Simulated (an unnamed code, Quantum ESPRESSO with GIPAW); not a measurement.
# From a shielding tensor to span, skew and asymmetry: 35Cl in CsCdCl3

A GIPAW calculation (LDA, plane-wave PAW, Quantum ESPRESSO with GIPAW in a patched development version; no macroscopic shape term) gives this shielding tensor, in ppm and Cartesian axes, for one Cl site of CsCdCl3 (atom 3; bound to Cd2Cs4; site symmetry 4/mmm):

```
    689.24        0.00        0.00
      0.00      689.24        0.00
      0.00        0.00      824.12
```

The cell is the Pm-3m form of a database entry, atoms and cell relaxed, static and at 0 K, with no spin-orbit coupling beside its heavy atoms.

Reference lines, from the same functional and files: 35Cl: δ = (871.2 − σ) / 1.109, zero at aqueous Cl-, fitted to 4 measured values, from AlCl3, CuCl, KCl and NaCl, with a scatter of 3.1 ppm r.m.s., on σ without the shape term. Kinds of site that fitted badly were split off after the misses were seen, so the scatter is that of the points kept.

**Task.** Find the isotropic shielding, the principal values, span and skew, and the reduced anisotropy and asymmetry, and turn them into shifts.

1. The isotropic value is a third of the trace: (689.24 + 689.24 + 824.12) / 3 = 734.2 ppm.

2. Line positions depend to first order on the symmetric part alone, (σ + σᵀ)/2, which here differs from the tensor by rounding at most. Less the isotropic value it is

```
    -44.96        0.00        0.00
      0.00      -44.96        0.00
      0.00        0.00       89.92
```

3. For this traceless matrix D, let p = tr(D²)/6 = 2021 and q = det(D)/2 = 90882. With φ = arccos(q / p^(3/2)) / 3 = 0.00°, the eigenvalues are 2√p cos(φ + 120°·m): 89.9, -45.0 and -45.0. So σ11 = 689.2, σ22 = 689.2 and σ33 = 824.1 ppm.

4. Span Ω = σ33 − σ11 = 134.9 ppm. Skew κ = 3(σ_iso − σ22)/Ω = 1.00.

5. In the Haeberlen order, zz is the value farthest from σ_iso (824.1), yy the nearest (689.2). The reduced anisotropy is σ_zz − σ_iso = 89.9 ppm and η = (σ_yy − σ_xx)/(σ_zz − σ_iso) = 0.00. η = 0 and κ = ±1 follow from the axis through the site.

6. On the shift scale δ = (871.2 − σ) / 1.109: δ_iso = 123.5 ppm, δ11 = 164.1, δ22 = 164.1, δ33 = 42.4 ppm. From the shielding alone, a static powder pattern of a rigid site has its edges at δ11 and δ33 and its peak at δ22; the quadrupolar coupling of this nucleus reshapes it and can swamp it. The line's scatter, 3.1 ppm, is the least error to expect on δ_iso. The slope was fitted to isotropic values, so its use on principal values is an assumption.

Wall times in the study that this comes from, which may hold more runs than are used here (LDA, CsCdCl3, 5 atoms, k-mesh 4×4×4, cutoff 55 Ry), all on 2 MPI ranks of Arm Neoverse N1, shared host:

| program | run | wall time |
| --- | --- | --- |
| Quantum ESPRESSO's pw.x | SCF | 3.5 min |
| Quantum ESPRESSO's gipaw.x | NMR shieldings | 14 min |

Each time is that of one step. Some steps read the files of earlier runs, which need not all be listed here.

[Banner, clock, file and message-heading lines were taken out of the pw.x and gipaw.x logs.]

[Logs are printed without paths, hosts, clocks, repeated set-up lines and the standing remarks that a program may print on its own settings, such as how far it seeks lower states.]

[Hosts, paths, dates, database ids (printed as entryN), source tags and the programs' standing remarks are cut or masked in the printed files.]

[This study's Quantum ESPRESSO runs used a patched development version (8.0dev).]
